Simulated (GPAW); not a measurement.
# Cost against accuracy in the optics of KBr

Aim: to see which settings the spectrum of KBr depends on, and what each costs.

Main program and level: GPAW 26.7.0; DFT, PBE, plane-wave PAW (GPAW data sets), scalar-relativistic, RPA, optical limit.

## (1) The starting structure

Symmetry: Fm-3m, No. 225, cubic system. Conventional cell: a = 6.600 Å, b = 6.600 Å, c = 6.600 Å, α = 90.00°, β = 90.00°, γ = 90.00°. Nearest to Br lie 6 K at 3.30 Å. K has 6 Br at 3.30 Å nearest. Farther neighbours and most contacts between anions are not listed.

## (2) Ground state

The self-consistent density comes first; it also tells whether there is a gap, which decides the occupations and the need for a Drude term.

This step: DFT, PBE, plane-wave PAW (GPAW data sets), scalar-relativistic, ground state (GPAW 26.7.0).

File gs.py:

```python
from ase import Atoms
from ase.dft.bandgap import bandgap
from gpaw import GPAW, PW, FermiDirac

atoms = Atoms(['Br', 'K'],
              cell=[[0.000000000000, 3.300000000000, 3.300000000000],
                    [3.300000000000, 0.000000000000, 3.300000000000],
                    [3.300000000000, 3.300000000000, 0.000000000000]],
              scaled_positions=[[0.500000000000, 0.500000000000, 0.500000000000],
                                [0.000000000000, 0.000000000000, 0.000000000000]],
              pbc=[True, True, True])
atoms.calc = GPAW(mode=PW(450), xc='PBE', kpts={'size': (6, 6, 6), 'gamma': True},
                  occupations=FermiDirac(0.05), maxiter=150, txt='gs.txt')
print('energy (eV)', atoms.get_potential_energy())
print('Fermi level (eV)', atoms.calc.get_fermi_level())
print('valence electrons', atoms.calc.get_number_of_electrons())
print('gap (eV)', bandgap(atoms.calc, output=None)[0])
print('direct gap (eV)', bandgap(atoms.calc, direct=True, output=None)[0])
atoms.calc.write('gs.gpw')
```

Started as:

```sh
OMP_NUM_THREADS=1 python gs.py
```

Numbers of over 12 decimals in the logs are rounded to 6 here.

The log of the run:

```text
__  _  _
 | _ |_)|_||  |
 |__||  | ||/\| - 26.7.0

Versions:
  Python: 3.12.14
  ASE:    3.29.0
  Numpy:  2.5.5
  Scipy:  1.18.1
  Libxc:  7.0.0

Input parameters:
  mode=PW(ecut=450.000000),
  kpts=MonkhorstPack(size=(6, 6, 6), gamma=True),
  maxiter=150,
  occupations=Occupations(name='fermi-dirac', width=0.05, fixmagmom=False),
  xc=XC(name='PBE')

Diagonalizing LCAO Hamiltonian
Converting LCAO to pw mode

[...]
|          1 |       -12.477 |     2.000 |
|          2 |       -11.459 |     2.000 |
[...]
|          7 |        -0.198 |     2.000 |
|          8 |         4.244 |     0.000 |

Gap: 4.441 eV
Transition (v -> c):
  (s=0, k=0, n=7, [0.00, 0.00, 0.00]) -> (s=0, k=0, n=8, [0.00, 0.00, 0.00])
No difference between direct/indirect transitions

--- standard output ---
energy (eV) -6.361286
Fermi level (eV) 1.613030
valence electrons 16.0
gap (eV) 4.441477
direct gap (eV) 4.441477
[key lines of the parts left out:]
Converged in 9 steps
Free energy:      -6.361286
dipole moment: (-24.049596, -24.049596, -24.049596)  # |e|*Ang
```

Elapsed: 4.6 s, on 1 thread of Arm Neoverse V2, shared host; peak memory 0.14 GiB.

Numbers from this step:

| Quantity | Value |
| --- | --- |
| energy | -6.361 eV |
| Fermi energy | 1.613 eV |
| gap on the k-mesh | 4.441 eV |
| direct gap on the mesh | 4.441 eV |
| electrons | 16 |

There is a gap, 4.44 eV on this mesh (points off the mesh can give less), so no carriers' term is needed.

## (3) Bands for the response

At the fixed density, many empty bands are solved on the mesh of the response, since the spectrum sums over them.

This step: DFT, PBE, plane-wave PAW (GPAW data sets), scalar-relativistic, bands at fixed density (GPAW 26.7.0).

File nscf.py:

```python
from ase.dft.bandgap import bandgap
from gpaw import GPAW, FermiDirac

calc = GPAW('gs.gpw').fixed_density(kpts={'size': (16, 16, 16), 'gamma': True}, nbands=49, convergence={'bands': 43},
                                    occupations=FermiDirac(0.001), txt='nscf.txt')
print('gap (eV)', bandgap(calc, output=None)[0])
print('direct gap (eV)', bandgap(calc, direct=True, output=None)[0])
print('top band over the Fermi level (eV)', min(calc.get_eigenvalues(kpt=k)[42] for k in range(len(calc.get_ibz_k_points()))) - calc.get_fermi_level())
calc.write('full.gpw', mode='all')
```

Started as:

```sh
OMP_NUM_THREADS=1 python nscf.py
```

The log of the run:

```text
Diagonalizing LCAO Hamiltonian
Converting LCAO to pw mode
convergence criteria:
- Maximum integral of absolute [eigenst]ate change: 4e-08 eV^2 / valence electron
maximum number of iterations: 150

SCF iterations
|iter     |      energy | eigst |  dens |
|iter:   1||             | +3.77 |       |
|iter:   2||             | +2.46 |       |
|iter:   3||             | +1.38 |       |
[...]
|iter:  14||             | -7.06 |       |
|iter:  15||             | -7.32 |       |
|iter:  16||             | -7.55c|       |
SCF steps: 16
  __  _  _
 | _ |_)|_||  |
 |__||  | ||/\| - 26.7.0

Versions:
  Python: 3.12.14
  ASE:    3.29.0
  Numpy:  2.5.5
  Scipy:  1.18.1
  Libxc:  7.0.0

Input parameters:
  mode=PW(ecut=450.000000),
  convergence={'bands': 43},
  gpts=array([24, 24, 24]),
  kpts=MonkhorstPack(size=(16, 16, 16), gamma=True),
  maxiter=150,
  nbands=49,
  occupations=Occupations(name='fermi-dirac', width=0.001, fixmagmom=False),
  parallel={},
  xc=XC(name='PBE')

--- standard output ---
gap (eV) 4.441477
direct gap (eV) 4.441477
top band over the Fermi level (eV) 30.056777
```

Elapsed: 3.9 min, on 1 thread; peak memory 0.36 GiB.

## (4) Dielectric function, RPA

Local fields let the induced charge screen the field inside the cell, which as a rule lowers ε, most along directions where the density is uneven.

This step: DFT, PBE, plane-wave PAW (GPAW data sets), scalar-relativistic, RPA, optical limit (GPAW 26.7.0).

File df.py:

```python
from gpaw.response.df import DielectricFunction

df = DielectricFunction('full.gpw', frequencies={'type': 'nonlinear', 'domega0': 0.03, 'omega2': 8},
                        ecut=50,
                        eta=0.1,
                        nbands=43,
                        txt='df.txt')
for direction in ['x']:
    df.get_dielectric_function(xc='RPA', direction=direction, filename=f'df_{direction}.csv')
```

Started as:

```sh
OMP_NUM_THREADS=1 python df.py
```

The log of the run:

```text
Using integrator: PointIntegrator
NonLinearFrequencyDescriptor(from 0.000 to 63.145 eV, 494 points)
Nonperiodic BCs:  [False False False]
Using integrator: PointIntegrator
NonLinearFrequencyDescriptor(from 0.000 to 63.145 eV, 494 points)
Nonperiodic BCs:  [False False False]

Calculating chi0 body with:
    Ground state adapter containing:
    Number of spins: 1
    Number of kpoints: 4096
    Number of irreducible kpoints: 145
    Number of completely occupied states: 8
    Number of partially occupied states: 8

    Linear response parametrization:
    q_c: [0.0, 0.0, 0.0]
[...]
Calculating chi0 optical extensions with:
    Ground state adapter containing:
    Number of spins: 1
    Number of kpoints: 4096
    Number of irreducible kpoints: 145
    Number of completely occupied states: 8
    Number of partially occupied states: 8

    Linear response parametrization:
    Number of frequency points: 494
    Planewave cutoff: 50.0
    Number of bands: 43
    Number of planewaves: 59
    Broadening (eta): 0.1
Integrating chi0 head and wings.

Symmetries of q_c:
    Direct symmetries (Uq -> q): 48
    Indirect symmetries (TUq -> q): 0
In total 48 allowed symmetries.

145 groups of equivalent kpoints. 96.4599609375% reduction.

Integral kind: spectral function wings
```

Elapsed: 26 s, on 1 thread; peak memory 0.3 GiB.

This step gave:

```
electronic dielectric constant ε∞, mean over x, y and z (by symmetry where fewer were run) : 2.357
main peak of Im epsilon, first axis                                                        : 7.281 eV
```

The Im ε, E ∥ x has structure finer than the step of the table below, so its rows give means over 0.5 eV, whole bins alone (the curve runs from 0 to 19.9 eV). Peaks (eV: height): 7.27: 2.98, 9.89: 2.50, 16.34: 1.33.

Values under the direct gap are tails of Lorentzian lines. The Im ε, E ∥ x by photon energy; means over each step:

```csv
photon energy (eV),"Im ε, E ∥ x"
0.5,0.00182
1.0,0.00375
1.5,0.00594
2.0,0.00860
2.5,0.0121
3.0,0.0171
3.5,0.0255
4.0,0.0462
4.5,0.216
5.0,0.528
5.5,0.720
6.0,0.970
6.5,1.66
7.0,2.64
7.5,2.66
8.0,1.79
8.5,1.29
9.0,1.52
9.5,2.26
10.0,2.46
10.5,2.29
11.0,1.73
11.5,0.983
12.0,0.860
12.5,0.884
13.0,0.566
13.5,0.270
14.0,0.204
14.5,0.420
15.0,0.633
15.5,0.861
16.0,0.980
16.5,1.11
17.0,0.656
17.5,0.563
18.0,0.654
18.5,0.814
19.0,0.881
19.5,0.732
```

## (5) Tetrahedron sum

Another way to do the sum over the zone.

Changes to df.py since step 4:

```diff
@@ -6,2 +6,3 @@
                         nbands=43,
+                        integrationmode='tetrahedron integration',
                         txt='df.txt')
```

Started as:

```sh
OMP_NUM_THREADS=1 python df.py
```

The log of the run:

```text
Using integrator: TetrahedronIntegrator
NonLinearFrequencyDescriptor(from 0.000 to 63.145 eV, 494 points)
Nonperiodic BCs:  [False False False]
Using integrator: TetrahedronIntegrator
NonLinearFrequencyDescriptor(from 0.000 to 63.145 eV, 494 points)
Nonperiodic BCs:  [False False False]

Calculating chi0 body with:
    Ground state adapter containing:
    Number of spins: 1
    Number of kpoints: 4096
    Number of irreducible kpoints: 145
    Number of completely occupied states: 8
    Number of partially occupied states: 8

    Linear response parametrization:
[...]
Calculating chi0 optical extensions with:
    Ground state adapter containing:
    Number of spins: 1
    Number of kpoints: 4096
    Number of irreducible kpoints: 145
    Number of completely occupied states: 8
    Number of partially occupied states: 8

    Linear response parametrization:
    Number of frequency points: 494
    Planewave cutoff: 50.0
    Number of bands: 43
    Number of planewaves: 59
    Broadening (eta): 0.1
Integrating chi0 head and wings.

Symmetries of q_c:
    Direct symmetries (Uq -> q): 48
    Indirect symmetries (TUq -> q): 0
In total 48 allowed symmetries.

145 groups of equivalent kpoints. 96.4599609375% reduction.
```

Run time: 29 s. Hardware: 1 thread; peak memory 0.31 GiB.

Read-outs, printed or worked out from the files:

| Property | Result |
| --- | --- |
| electronic dielectric constant ε∞, mean over x, y and z (by symmetry where fewer were run) | 2.354 |
| main peak of Im epsilon, first axis | 7.307 eV |

The tetrahedron sum gives smoother curves; where it departs from the point sum, at least one of the two isn't converged on this mesh.

The Im ε has structure finer than the step of the table below, so its rows give means over 1 eV, whole bins alone (the curve runs from 0 to 19.9 eV). Peaks (eV: height): base run 7.3: 2.98, 9.9: 2.50, 16.3: 1.33; tetrahedron sum 7.3: 2.99, 9.9: 2.51, 16.3: 1.29, 18.6: 0.903.

The runs together. Table of Im ε by photon energy; means over each step:

```csv
photon energy (eV),base run,tetrahedron sum
1,0.00378,0.00375
2,0.00870,0.00861
3,0.0175,0.0172
4,0.0609,0.0542
5,0.502,0.493
6,1.04,1.04
7,2.51,2.53
8,1.86,1.86
9,1.61,1.59
10,2.40,2.39
11,1.68,1.71
12,0.893,0.873
13,0.579,0.582
14,0.252,0.249
15,0.649,0.640
16,1.01,1.01
17,0.707,0.716
18,0.659,0.660
19,0.853,0.849
```

ε∞ hardly moves (2.357 to 2.354) and the main peak goes from 7.28 to 7.31 eV, at about the same cost with the bands' step included (this step alone took 29 s, against 26 s).

## (6) Scissors of 1.5 eV

A scissors shift moves all empty bands up rigidly, as a cheap stand-in for the quasiparticle correction.

Changes to df.py since step 5:

```diff
@@ -6,3 +6,3 @@
                         nbands=43,
-                        integrationmode='tetrahedron integration',
+                        eshift=1.5,
                         txt='df.txt')
```

Started as:

```sh
OMP_NUM_THREADS=1 python df.py
```

The log of the run:

```text
Using integrator: PointIntegrator
NonLinearFrequencyDescriptor(from 0.000 to 63.145 eV, 494 points)
Nonperiodic BCs:  [False False False]
Using integrator: PointIntegrator
NonLinearFrequencyDescriptor(from 0.000 to 63.145 eV, 494 points)
Nonperiodic BCs:  [False False False]

Calculating chi0 body with:
    Ground state adapter containing:
    Number of spins: 1
    Number of kpoints: 4096
    Number of irreducible kpoints: 145
    Number of completely occupied states: 8
    Number of partially occupied states: 8

    Linear response parametrization:
    q_c: [0.0, 0.0, 0.0]
[...]
Calculating chi0 optical extensions with:
    Ground state adapter containing:
    Number of spins: 1
    Number of kpoints: 4096
    Number of irreducible kpoints: 145
    Number of completely occupied states: 8
    Number of partially occupied states: 8

    Linear response parametrization:
    Number of frequency points: 494
    Planewave cutoff: 50.0
    Number of bands: 43
    Number of planewaves: 59
    Broadening (eta): 0.1
Integrating chi0 head and wings.

Symmetries of q_c:
    Direct symmetries (Uq -> q): 48
    Indirect symmetries (TUq -> q): 0
In total 48 allowed symmetries.

145 groups of equivalent kpoints. 96.4599609375% reduction.

Integral kind: spectral function wings
```

Wall time 26 s (1 thread); peak memory 0.3 GiB.

This step gave:

- electronic dielectric constant ε∞, mean over x, y and z (by symmetry where fewer were run): 2.187
- main peak of Im epsilon, first axis: 8.784 eV
- centre of weight of the strongest loss peak in the window: 13.90 eV

The Im ε has structure finer than the step of the table below, so its rows give means over 0.5 eV, whole bins alone (the curve runs from 0 to 19.9 eV). Peaks (eV: height): base run 7.27: 2.98, 9.89: 2.50, 16.34: 1.33; scissors of 1.5 eV 8.77: 3.00, 11.40: 2.52, 17.83: 1.34.

The runs together. Im ε against photon energy; means over each step:

```csv
photon energy (eV),base run,scissors of 1.5 eV
0.5,0.00182,0.00105
1.0,0.00375,0.00214
1.5,0.00594,0.00332
2.0,0.00860,0.00464
2.5,0.0121,0.00619
3.0,0.0171,0.00807
3.5,0.0255,0.0105
4.0,0.0462,0.0137
4.5,0.216,0.0186
5.0,0.528,0.0269
5.5,0.720,0.0476
6.0,0.970,0.218
6.5,1.66,0.530
7.0,2.64,0.724
7.5,2.66,0.975
8.0,1.79,1.67
8.5,1.29,2.65
9.0,1.52,2.67
9.5,2.26,1.81
10.0,2.46,1.30
10.5,2.29,1.53
11.0,1.73,2.27
11.5,0.983,2.48
12.0,0.860,2.32
12.5,0.884,1.77
13.0,0.566,1.00
13.5,0.270,0.876
14.0,0.204,0.897
14.5,0.420,0.579
15.0,0.633,0.277
15.5,0.861,0.208
16.0,0.980,0.425
16.5,1.11,0.639
17.0,0.656,0.872
17.5,0.563,0.997
18.0,0.654,1.13
18.5,0.814,0.677
19.0,0.881,0.575
19.5,0.732,0.665
```

ε∞ goes from 2.36 to 2.19 and the main peak goes from 7.28 to 8.78 eV, at about the same cost with the bands' step included (this step alone took 26 s, against 26 s).

## (7) Another setting tried

In this try the input is made faulty on purpose, to show what that does.

This step: DFT, PBE, plane-wave PAW (GPAW data sets), scalar-relativistic, linear-response TDDFT with the alda2 kernel, optical limit (GPAW 26.7.0).

File df.py:

```python
from gpaw.response.df import DielectricFunction

df = DielectricFunction('full.gpw', frequencies={'type': 'nonlinear', 'domega0': 0.03, 'omega2': 8},
                        ecut=50,
                        eta=0.1,
                        nbands=43,
                        txt='df.txt')
for direction in ['x']:
    df.get_dielectric_function(xc='ALDA2', direction=direction, filename=f'df_{direction}.csv')
```

Started as:

```sh
OMP_NUM_THREADS=1 python df.py
```

The log of the run:

```text
Using integrator: PointIntegrator
NonLinearFrequencyDescriptor(from 0.000 to 63.145 eV, 494 points)
Nonperiodic BCs:  [False False False]
Using integrator: PointIntegrator
NonLinearFrequencyDescriptor(from 0.000 to 63.145 eV, 494 points)
Nonperiodic BCs:  [False False False]

Calculating chi0 body with:
    Ground state adapter containing:
    Number of spins: 1
    Number of kpoints: 4096
    Number of irreducible kpoints: 145
    Number of completely occupied states: 8
    Number of partially occupied states: 8

    Linear response parametrization:
    q_c: [0.0, 0.0, 0.0]
    Number of frequency points: 494
    Planewave cutoff: 50.0
    Number of bands: 43
    Number of planewaves: 59
    Broadening (eta): 0.1

Integrating chi0 body.

Symmetries of q_c:
    Direct symmetries (Uq -> q): 48
    Indirect symmetries (TUq -> q): 0
In total 48 allowed symmetries.

145 groups of equivalent kpoints. 96.4599609375% reduction.

Integral kind: spectral function

Calculating chi0 optical extensions with:
    Ground state adapter containing:
    Number of spins: 1
    Number of kpoints: 4096
    Number of irreducible kpoints: 145
    Number of completely occupied states: 8
    Number of partially occupied states: 8

    Linear response parametrization:
    Number of frequency points: 494
    Planewave cutoff: 50.0
    Number of bands: 43
    Number of planewaves: 59
    Broadening (eta): 0.1
Integrating chi0 head and wings.

Symmetries of q_c:
    Direct symmetries (Uq -> q): 48
    Indirect symmetries (TUq -> q): 0
In total 48 allowed symmetries.

145 groups of equivalent kpoints. 96.4599609375% reduction.

Integral kind: spectral function wings

--- standard output ---
[traceback left out]
AssertionError
```

Elapsed: 26 s, on 1 thread; peak memory 0.3 GiB.

The run ended with an error.

The fault put into the input: a kernel that the program lacks.

The cure is a kernel that the program knows, such as RPA or ALDA.

## (8) ALDA kernel

ALDA on top of RPA lets exchange and correlation respond too.

This step: DFT, PBE, plane-wave PAW (GPAW data sets), scalar-relativistic, linear-response TDDFT with the ALDA kernel, optical limit (GPAW 26.7.0).

Changes to df.py since step 7:

```diff
@@ -8,2 +8,2 @@
 for direction in ['x']:
-    df.get_dielectric_function(xc='ALDA2', direction=direction, filename=f'df_{direction}.csv')
+    df.get_dielectric_function(xc='ALDA', direction=direction, filename=f'df_{direction}.csv')
```

Started as:

```sh
OMP_NUM_THREADS=1 python df.py
```

The log of the run:

```text
Using integrator: PointIntegrator
NonLinearFrequencyDescriptor(from 0.000 to 63.145 eV, 494 points)
Nonperiodic BCs:  [False False False]
Using integrator: PointIntegrator
NonLinearFrequencyDescriptor(from 0.000 to 63.145 eV, 494 points)
Nonperiodic BCs:  [False False False]

Calculating chi0 body with:
    Ground state adapter containing:
    Number of spins: 1
    Number of kpoints: 4096
    Number of irreducible kpoints: 145
    Number of completely occupied states: 8
    Number of partially occupied states: 8

    Linear response parametrization:
    q_c: [0.0, 0.0, 0.0]
[...]
Calculating chi0 optical extensions with:
    Ground state adapter containing:
    Number of spins: 1
    Number of kpoints: 4096
    Number of irreducible kpoints: 145
    Number of completely occupied states: 8
    Number of partially occupied states: 8

    Linear response parametrization:
    Number of frequency points: 494
    Planewave cutoff: 50.0
    Number of bands: 43
    Number of planewaves: 59
    Broadening (eta): 0.1
Integrating chi0 head and wings.

Symmetries of q_c:
    Direct symmetries (Uq -> q): 48
    Indirect symmetries (TUq -> q): 0
In total 48 allowed symmetries.

145 groups of equivalent kpoints. 96.4599609375% reduction.

Integral kind: spectral function wings
```

It took 27 s on 1 thread; peak memory 0.61 GiB.

Read-outs, printed or worked out from the files:

| Item | Value |
| --- | --- |
| electronic dielectric constant ε∞, mean over x, y and z (by symmetry where fewer were run) | 2.561 |
| main peak of Im epsilon, first axis | 6.894 eV |

[end of part 1 of 2]

[Machine, clock and banner lines and Python warnings are left out of the logs.]

[Logs are printed without paths, hosts, clocks, repeated set-up lines and the standing remarks that a program may print on its own settings, such as how far it seeks lower states.]

[Hosts, paths, dates, database ids (printed as entryN), source tags and the programs' standing remarks are cut or masked in the printed files.]
